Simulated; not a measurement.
# Bands, cutoff and cost in G0W0 for As2S3 (layers cut from the bulk crystal)

Aim: see how the G0W0 gap of As2S3 (layers cut from the bulk crystal) on PBE moves with empty bands and screening cutoff, and what each rung costs.

Program: an electronic-structure code. Level of theory: G0W0 on PBE, plane waves, PAW; PAW set soft_1. Results are calculated unless marked as measured.

## (1) The structure

The cell holds 10 atoms: 6 S and 4 As. Its edges and angles: a = 5.867 Å, b = 8.612 Å, c = 28.300 Å, α = 90.0°, β = 90.0°, γ = 90.0°. It derives from As2S3. Vacuum lies along c.

The structure was relaxed with PBE-D3(BJ). The runs that relaxed it are not among those shown. The Coulomb interaction is cut off across the vacuum.

## (2) 161 empty bands, screening to 13.5 eV

G0W0 replaces the xc potential by the self-energy, built once from these orbitals. Only a window of levels is corrected, while the sums run over the empty bands that the input names. This step takes PAW set soft_1 files.

Contents of input.yaml:

```yaml
crystal:
  lattice:
    - [5.8670949069, -0.0055456999, 0.0]
    - [0.0131531213, 8.6120453409, 0.0]
    - [0.0, 0.0, 28.3]
  atoms:
    - { symbol: S, position: [0.3059733602, 0.7711506235, 0.4548372078] }
    - { symbol: S, position: [0.0618591144, 0.270539523, 0.4552225874] }
    - { symbol: As, position: [0.9578112768, 0.8769933328, 0.4720284003] }
    - { symbol: As, position: [0.4099828335, 0.376512334, 0.4722576908] }
    - { symbol: S, position: [0.8056826654, 0.6475102127, 0.4987652584] }
    - { symbol: S, position: [0.5620317576, 0.1475689086, 0.4995567702] }
    - { symbol: As, position: [0.4656035102, 0.7323182814, 0.5275858477] }
    - { symbol: As, position: [0.9030887977, 0.2315797138, 0.5280450247] }
    - { symbol: S, position: [0.0153490703, 0.9834420927, 0.5451627922] }
    - { symbol: S, position: [0.3521391439, 0.4848432675, 0.5451068032] }
  periodic: [true, true, false]
kpoints:
  mp_grid: { grid: [2, 2, 1] }
hamiltonian:
  xc: pbe
  pseudopotentials: { kind: paw, paw: { folder: soft_1 } }
scf:
  occupations: { method: fixed }
gw:
  n_empty_bands: 161
  ecut_chi: 13.5
  qp_bands: [v3, c3]
  qp_kpoints: band_edges
  screening: { model: contour_deformation }
```

Started as:

```console
$ dft run input.yaml --threads 4 --pin off --max-ram 17510MiB --backend cpu --events-out ev --progress --plain --runs-dir out
```

Numbers of over 12 decimals in the logs are rounded to 6 here.

The log of the run:

```text
Engine: dft, aarch64-unknown-linux-gnu
Pseudopotentials: kind: paw
Pseudopotential: S, paw, valence charge 6, recommended cutoff 420 eV (normal), soft_1/S.paw
Pseudopotential: As, paw, valence charge 15, recommended cutoff 420 eV (normal), soft_1/As.paw
Functional definition: PBE
  parameter kappa = 0.804
  parameter beta = 0.066725
  exchange = pbe_x(kappa = kappa, mu = beta*pi^2/3)
  correlation = pbe_c(beta = beta)
Crystal: 10 atoms, lattice volume = 1429.936 Å³
Basis set: ecut = 420 eV, 27981 PW (Γ)
Bands: 58, of which v1, the nominal top of the filled ones, is band 48 counted from 1 (47 counted from 0)
Symmetry: 1 space group operations
Space group: P1 (ITA 1), of the structure as read, at distance tolerance 1.1e-4 Å
k-points: 4
Non-local potential: S, projectors of the file, l = 0: 2, l = 1: 2, l = 2: 1
Non-local potential: As, projectors of the file, l = 0: 2, l = 1: 2, l = 2: 3, l = 3: 1
PAW form: soft (Blöchl's): semilocal exchange-correlation on the pseudo side does not see the compensation charge
PAW one-centre angular grid: S, 110 points (default); XC on 64 Gauss nodes
PAW one-centre angular grid: As, 590 points (default); XC on 64 Gauss nodes
Initial density: superposition of atomic densities (neutral atoms: chi_scale 0, normalization atom)
Initial wavefunctions: pseudopotential atomic-orbital guess
Functional: x = pbe(κ = 0.804, μ = 0.219515), c = pbe(β = 0.066725)
SCF iter   1: F=—  HF=-24839.689636 eV  |F-HF|=—  |Δ(HF+E_count)|=         —  Δρ=1.68e-2  dr2=5.62e0  ethr=3.10e-3  ⟨swp⟩=7.5  Hψ=1008  notcnv=0  defer=32
preconditioner: auto → Resta (q_TF=auto, 1.739 Å⁻¹)  ε∞=1.6  [insulator: Δε(μ)=2.815 eV  Ē_g=9.249 eV  n_scr=132 (ndim 8)  ℏωp=7.3 eV  f_vac=0.784  ε∞_Penn≈1.6  vacuum switching on, ρ_ref=6.2e-3 e/Å³]
SCF iter   2: F=—  HF=-24838.363726 eV  |F-HF|=—  |Δ(HF+E_count)|=    1.33e0  Δρ=7.76e-3  dr2=7.19e-1  ethr=3.10e-3  ⟨swp⟩=3.2  Hψ=420  notcnv=0  defer=31
SCF iter   3: F=—  HF=-24838.237063 eV  |F-HF|=—  |Δ(HF+E_count)|=   1.27e-1  Δρ=3.71e-3  dr2=1.34e-1  ethr=7.49e-4  ⟨swp⟩=4.2  Hψ=483  notcnv=0  defer=32
SCF iter   4: F=—  HF=-24838.229213 eV  |F-HF|=—  |Δ(HF+E_count)|=   7.85e-3  Δρ=1.54e-3  dr2=2.53e-2  ethr=1.40e-4  ⟨swp⟩=2.2  Hψ=274  notcnv=0  defer=32
SCF iter   5: F=—  HF=-24838.227869 eV  |F-HF|=—  |Δ(HF+E_count)|=   1.34e-3  Δρ=3.40e-4  dr2=3.10e-3  ethr=2.64e-5  ⟨swp⟩=2.8  Hψ=355  notcnv=0  defer=32
SCF iter   6: F=—  HF=-24838.227710 eV  |F-HF|=—  |Δ(HF+E_count)|=   1.59e-4  Δρ=1.25e-4  dr2=3.15e-4  ethr=3.23e-6  ⟨swp⟩=3.2  Hψ=383  notcnv=0  defer=32
SCF iter   7: F=—  HF=-24838.227745 eV  |F-HF|=—  |Δ(HF+E_count)|=   3.41e-5  Δρ=4.23e-5  dr2=4.49e-5  ethr=3.28e-7  ⟨swp⟩=2.2  Hψ=387  notcnv=0  defer=32
SCF iter   8: F=—  HF=-24838.227741 eV  |F-HF|=—  |Δ(HF+E_count)|=   3.72e-6  Δρ=1.87e-5  dr2=7.60e-6  ethr=4.68e-8  ⟨swp⟩=3.5  Hψ=467  notcnv=0  defer=30
SCF iter   9: F=—  HF=-24838.227739 eV  |F-HF|=—  |Δ(HF+E_count)|=   1.76e-6  Δρ=7.82e-6  dr2=1.49e-6  ethr=7.91e-9  ⟨swp⟩=2.5  Hψ=431  notcnv=0  defer=28
SCF iter  10: F=—  HF=-24838.227739 eV  |F-HF|=—  |Δ(HF+E_count)|=   4.60e-8  Δρ=2.24e-6  dr2=1.41e-7  ethr=1.55e-9  ⟨swp⟩=3.0  Hψ=361  notcnv=0  defer=28
SCF iter  11: F=-24838.227739 eV  HF=-24838.227739 eV  |F-HF|=9.79e-9  |Δ(HF+E_count)|=   2.22e-8  Δρ=1.09e-6  dr2=2.87e-8  ethr=1.04e-10  ⟨swp⟩=18.5  Hψ=1021  notcnv=0
SCF 1 converged in 11 iterations: F = -24838.227739 eV  dr2 = 2.87e-8
  greatest PAW one-centre occupation: 0.999 electrons in one spin orbital (limit 2), on the As atom at site 2 (counted from 0), in its partial waves of l = 2
NSCF: frozen V_eff on 4 k-points
G₀W₀ screening: q 1/4
[... further progress lines ...]
NSCF: frozen V_eff on 1 k-points
SCF converged after 11 iterations
Free energy (F): -24838.227739 eV
Harris-Foulkes:  -24838.227739 eV  (|F-HF|=9.79e-9)
Internal energy: -24838.227739 eV  (E = F + TS)
E sigma→0 (E₀):  -24838.227739 eV
Fermi energy:    -5.654427 eV
--- Per-component energies (eV) ---
  E_band       = -2286.898159
  E_kinetic    = 1009.966011
  E_local      = -108148.717865  (includes V_loc(G=0)·N_el)
  E_nonlocal   = -1360.377129
  E_hartree    = 53751.738506
  E_xc         = -807.734163
  E_vxc        = -780.796641  (∫ρ·V_xc dr)
  E_paw        = -11706.539466  (= ΣΔE_a)
  E_vpaw       = -510.447079  (= ΣTr[D̂ρ^β])
  E_aug_tail   = -0.000027  (compensation charges beyond the density's cutoff)
  E_ewald      = 42423.436395
  E_smearing   = -0.000000  (= −TS)
  E_closure    = 0.000000  (closes the sum)
  Σ components = -24838.227739   (vs F -24838.227739, Δ=0.00e0)
--- Band table (eV) ---
  k-point 0: bands = [... 44 lower, -6.6358, -6.4065, -5.9776, -5.7992, -3.1917, -3.0025, -2.7928, -2.6565, ... 6 higher]
  k-point 1: bands = [... 44 lower, -6.2278, -6.2232, -5.9358, -5.9303, -3.1369, -3.1294, -2.7950, -2.7896, ... 6 higher]
  k-point 2: bands = [... 44 lower, -6.5861, -6.4444, -6.0337, -5.6544, -3.4439, -3.0696, -2.9182, -2.6059, ... 6 higher]
  k-point 3: bands = [... 44 lower, -6.6195, -6.6189, -6.0198, -6.0158, -3.3026, -3.2972, -2.9476, -2.9447, ... 6 higher]
  ° read free of the cell's end (the report's vacuum.weakly_bound_levels)
--- G₀W₀: contour deformation, 6 samples at zero and on the imaginary axis and 1 off it, 4 q-points, 161 empty bands' worth ---
  eigenvalues of the whole cell's RPA ε∞ on this k-mesh (on a slab, of 1 + 4πα/V) = 1.1355, 2.0698, 2.1107; static W/v taken at q = 0 is 0.650407
  gw.qp_kpoints: band_edges: 4 of 4 stored k-points solved, in 1 pass; an edge of the gap read off the rows below is read off those points alone
    ik  band        ε_KS         Σx   Σc(E_QP)       V_xc       Z   E_QP_lin       E_QP  E_QP is
     0    46     -6.4065   -17.4676     2.6812   -14.4316  0.7498    -6.7650    -6.7613  root
     0    47     -5.9776   -17.6432     2.5702   -14.7721  0.7561    -6.2811    -6.2786  root
     0    48     -5.7992   -17.5113     2.2890   -14.9928  0.7638    -6.0300    -6.0287  root
     0    49     -3.1917    -8.5571    -2.6408   -12.6217  0.7846    -1.7042    -1.7679  root
     0    50     -3.0025    -9.0431    -2.6725   -13.1900  0.7806    -1.4594    -1.5281  root
     0    51     -2.7928    -8.4623    -2.7986   -12.7547  0.7776    -1.2206    -1.2990  root
     1    46     -6.2232   -17.7620     2.5144   -14.9803  0.7587    -6.4924    -6.4905  root
     1    47     -5.9358   -17.5657     2.4270   -14.8730  0.7603    -6.2034    -6.2015  root
     1    48     -5.9303   -17.5656     2.4225   -14.8795  0.7605    -6.1958    -6.1940  root
     1    49     -3.1369    -8.8354    -2.6993   -12.9992  0.7829    -1.6058    -1.6725  root
     1    50     -3.1294    -8.8477    -2.7016   -13.0163  0.7829    -1.5954    -1.6624  root
     1    51     -2.7950    -8.5869    -2.7352   -12.7994  0.7795    -1.2391    -1.3177  root
     2    46     -6.4444   -17.3908     2.4124   -14.7247  0.7590    -6.6999    -6.6982  root
     2    47     -6.0337   -17.9913     2.6817   -15.0024  0.7540    -6.3435    -6.3409  root
     2    48     -5.6544   -17.8630     2.5076   -15.0926  0.7607    -5.9190    -5.9172  root
     2    49     -3.4439    -8.6087    -2.6584   -12.7369  0.7835    -1.9063    -1.9742  root
     2    50     -3.0696    -9.1780    -2.6831   -13.4111  0.7817    -1.4421    -1.5196  root
     2    51     -2.9182    -8.6394    -2.7847   -12.9211  0.7806    -1.3487    -1.4211  root
     3    46     -6.6189   -17.3094     2.6327   -14.3192  0.7502    -6.9802    -6.9763  root
     3    47     -6.0198   -17.7641     2.6463   -14.8031  0.7535    -6.3373    -6.3345  root
     3    48     -6.0158   -17.7694     2.6509   -14.8025  0.7534    -6.3346    -6.3317  root
     3    49     -3.3026    -9.1149    -2.6363   -13.2352  0.7840    -1.7503    -1.8186  root
     3    50     -3.2972    -9.1286    -2.6354   -13.2488  0.7840    -1.7440    -1.8123  root
     3    51     -2.9476    -8.6915    -2.7477   -12.9306  0.7791    -1.3818    -1.4562  root
```

Run time: 70 s. Hardware: 4 threads of Arm Neoverse V1, shared host; peak memory 3.5 GiB; 4.6 min of CPU time.

Reading the cycles: dr2 is the Hartree energy of the density residual (eV), the measure of convergence; HF is the Harris–Foulkes estimate of the energy, which meets the free energy F at convergence.

This step gave:

* bands summed: 209
* plane waves in the screening matrix: 167
* q-points in the mesh: 4
* G0W0 gap on the mesh: 3.943 eV
* k of the valence top: -0.5, 0, 0
* k of the conduction bottom: -0.5, 0, 0
* starting gap on the mesh: 2.211 eV
* Z at the valence top: 0.7607
* Z at the conduction bottom: 0.7835
* least direct G0W0 gap on the computed points: 3.943 eV

The gap on the mesh goes from 2.21 eV to 3.94 eV, a correction of +1.73 eV. Between the two edge states, bare exchange in place of the xc potential would open the gap by 6.90 eV, and correlation takes back 5.17 eV.

## (3) 455 empty bands, screening to 27 eV

Another rung: the empty bands reach about as high as the screening cutoff, so the two stay in balance.

input.yaml: that of step 2 with these lines changed.

```diff
@@ -25,4 +25,4 @@
 gw:
-  n_empty_bands: 161
-  ecut_chi: 13.5
+  n_empty_bands: 455
+  ecut_chi: 27.0
   qp_bands: [v3, c3]
```

The log of the run:

```text
[...]
Crystal: 10 atoms, lattice volume = 1429.936 Å³
Basis set: ecut = 420 eV, 27981 PW (Γ)
Bands: 58, of which v1, the nominal top of the filled ones, is band 48 counted from 1 (47 counted from 0)
[... 1 set-up line as in the run before ...]
[...]
k-points: 4
[...]
SCF iter   1: F=—  HF=-24839.689636 eV  |F-HF|=—  |Δ(HF+E_count)|=         —  Δρ=1.68e-2  dr2=5.62e0  ethr=3.10e-3  ⟨swp⟩=7.5  Hψ=1008  notcnv=0  defer=32
[...]
SCF iter  11: F=-24838.227739 eV  HF=-24838.227739 eV  |F-HF|=9.79e-9  |Δ(HF+E_count)|=   2.22e-8  Δρ=1.09e-6  dr2=2.87e-8  ethr=1.04e-10  ⟨swp⟩=18.5  Hψ=1021  notcnv=0
SCF 1 converged in 11 iterations: F = -24838.227739 eV  dr2 = 2.87e-8
[...]
NSCF: frozen V_eff on 4 k-points
G₀W₀ screening: q 1/4
[... further progress lines ...]
[...]
SCF converged after 11 iterations
Free energy (F): -24838.227739 eV
[...]
Internal energy: -24838.227739 eV  (E = F + TS)
E sigma→0 (E₀):  -24838.227739 eV
Fermi energy:    -5.654427 eV
[...]
--- Band table (eV) ---
  k-point 0: bands = [... 44 lower, -6.6358, -6.4065, -5.9776, -5.7992, -3.1917, -3.0025, -2.7928, -2.6565, ... 6 higher]
  k-point 1: bands = [... 44 lower, -6.2278, -6.2232, -5.9358, -5.9303, -3.1369, -3.1294, -2.7950, -2.7896, ... 6 higher]
  k-point 2: bands = [... 44 lower, -6.5861, -6.4444, -6.0337, -5.6544, -3.4439, -3.0696, -2.9182, -2.6059, ... 6 higher]
  k-point 3: bands = [... 44 lower, -6.6195, -6.6189, -6.0198, -6.0158, -3.3026, -3.2972, -2.9476, -2.9447, ... 6 higher]
  ° read free of the cell's end (the report's vacuum.weakly_bound_levels)
[...]
0    46     -6.4065   -17.4676     2.5752   -14.4316  0.7345    -6.8737    -6.8673  root
     0    47     -5.9776   -17.6432     2.4630   -14.7721  0.7397    -6.3905    -6.3858  root
     0    48     -5.7992   -17.5113     2.1731   -14.9928  0.7469    -6.1476    -6.1446  root
     0    49     -3.1917    -8.5571    -2.8746   -12.6217  0.7732    -1.9611    -2.0017  root
     0    50     -3.0025    -9.0431    -2.9228   -13.1900  0.7669    -1.7354    -1.7784  root
     0    51     -2.7928    -8.4623    -3.0489   -12.7547  0.7645    -1.5005    -1.5493  root
     1    46     -6.2232   -17.7620     2.4012   -14.9803  0.7425    -6.6075    -6.6036  root
     1    47     -5.9358   -17.5657     2.3152   -14.8730  0.7438    -6.3171    -6.3133  root
[...]
3    48     -6.0158   -17.7694     2.5509   -14.8025  0.7371    -6.4368    -6.4318  root
     3    49     -3.3026    -9.1149    -2.8812   -13.2352  0.7721    -2.0204    -2.0635  root
     3    50     -3.2972    -9.1286    -2.8804   -13.2488  0.7720    -2.0143    -2.0573  root
     3    51     -2.9476    -8.6915    -3.0022   -12.9306  0.7665    -1.6643    -1.7107  root
```

Elapsed: 3.5 min, on 4 threads; peak memory 8 GiB.

Numbers from this step:

* bands summed: 503
* plane waves in the screening matrix: 469
* q-points in the mesh: 4
* G0W0 gap on the mesh: 3.814 eV
* k of the valence top: -0.5, 0, 0
* k of the conduction bottom: -0.5, 0, 0
* starting gap on the mesh: 2.211 eV
* Z at the valence top: 0.7437
* Z at the conduction bottom: 0.7722
* least direct G0W0 gap on the computed points: 3.814 eV

Against the run with 2×2×1 mesh, 161 empty bands, screening to 13.5 eV, PAW set soft_1 files, the gap moves by −0.13 eV.

## (4) 980 empty bands, screening to 45 eV

input.yaml: that of step 3 with these lines changed.

```diff
@@ -24,5 +24,6 @@
   occupations: { method: fixed }
+  convergence: { dr2_threshold: 1.0e-10 }
 gw:
-  n_empty_bands: 455
-  ecut_chi: 27.0
+  n_empty_bands: 980
+  ecut_chi: 45.0
   qp_bands: [v3, c3]
```

The log of the run:

```text
[...]
Crystal: 10 atoms, lattice volume = 1429.936 Å³
Basis set: ecut = 420 eV, 27981 PW (Γ)
Bands: 58, of which v1, the nominal top of the filled ones, is band 48 counted from 1 (47 counted from 0)
[... 1 set-up line as in the run before ...]
[...]
k-points: 4
[...]
1    47     -5.9358   -17.5657     2.1301   -14.8730  0.7357    -6.5071    -6.4984  root
[...]
3    48     -6.0158   -17.7694     2.3695   -14.8025  0.7290    -6.6238    -6.6131  root
     3    49     -3.3026    -9.1149    -3.0625   -13.2352  0.7662    -2.2158    -2.2448  root
     3    50     -3.2972    -9.1286    -3.0620   -13.2488  0.7661    -2.2100    -2.2390  root
     3    51     -2.9476    -8.6914    -3.1889   -12.9305  0.7608    -1.8665    -1.8974  root
[key lines of the parts left out:]
SCF converged after 14 iterations
Free energy (F): -24838.227739 eV
Fermi energy:    -5.654421 eV
```

The job ended after 14 min (4 threads; peak memory 10 GiB).

This step gave:

```yaml
bands_summed: 1028
plane_waves_in_the_screening_matrix: 993
g0w0_gap_on_the_mesh: 3.831 eV
k_of_the_valence_top: -0.5, 0, 0
k_of_the_conduction_bottom: -0.5, 0, 0
starting_gap_on_the_mesh: 2.211 eV
least_direct_g0w0_gap_on_the_computed_points: 3.831 eV
```

Against the run with 2×2×1 mesh, 455 empty bands, screening to 27 eV, PAW set soft_1 files, the gap moves by +0.017 eV.

## (5) Convergence and cost

Times are wall times on 4 threads of Arm Neoverse V1, shared host, good to a factor of about two.

```tsv
mesh	files	frequency	bands summed	cutoff (eV)	start (eV)	G0W0 (eV)	time	host memory (GiB)
2×2×1	PAW set soft_1	contour deformation	209	13.5	2.211	3.943	70 s	3.5
2×2×1	PAW set soft_1	contour deformation	503	27	2.211	3.814	3.5 min	8.0
2×2×1	PAW set soft_1	contour deformation	1028	45	2.211	3.831	14 min	10
```

How the two edges are built up, in eV (the quasiparticle level is the starting level plus Σx plus Σc less Vxc):

```tsv
run	edge	start	Σx	Σc	Vxc	Z	QP
209 bands	valence top	-5.65	-17.86	2.51	-15.09	0.76	-5.92
209 bands	conduction bottom	-3.44	-8.61	-2.66	-12.74	0.78	-1.97
503 bands	valence top	-5.65	-17.86	2.40	-15.09	0.74	-6.02
503 bands	conduction bottom	-3.44	-8.61	-2.89	-12.74	0.77	-2.21
1028 bands	valence top	-5.65	-17.86	2.21	-15.09	0.74	-6.21
1028 bands	conduction bottom	-3.44	-8.61	-3.07	-12.74	0.77	-2.38
```

## (6) Outcome

```json
{
  "209 bands, 13.5 eV": "3.943 eV",
  "503 bands, 27 eV": "3.814 eV",
  "1028 bands, 45 eV": "3.831 eV",
  "mesh and start": "2×2×1, PBE"
}
```

**Reading.** From 209 to 1028 bands the gap moves by −0.11 eV while the time grows 12-fold. Σc changes by −0.30 eV at the valence top and −0.41 eV at the conduction bottom, so the levels themselves move more than the gap between them. The gap turns back along the series, so no limit is drawn from it. The 2×2×1 mesh misses a band edge: over a band path and its finer mesh (run apart) the PBE gap is 2.18 eV, so the G0W0 gap over the zone may lie about 0.04 eV below its value on the mesh. Mesh or cutoff lie under what a gap needs, so these runs test behaviour and cost; their gaps are not to be quoted. The mesh in the plane is coarse for a sheet; gap and any exciton binding can still move on denser ones. The many-body steps are scalar-relativistic: spin-orbit coupling is not in them.

[Paths, hosts, dates, memory and timing lines, banners, echoed tables and standing remarks are left out of the program output.]

[Logs are printed without paths, hosts, clocks, repeated set-up lines and the standing remarks that a program may print on its own settings, such as how far it seeks lower states.]

[Runs of the session that timed out or met a known fault of the program may be left out.]

[Cells called generated may have been cut or substituted from an entry of the Crystallography Open Database or the Materials Project.]

[Hosts, paths, dates, database ids (printed as entryN), source tags and the programs' standing remarks are cut or masked in the printed files.]
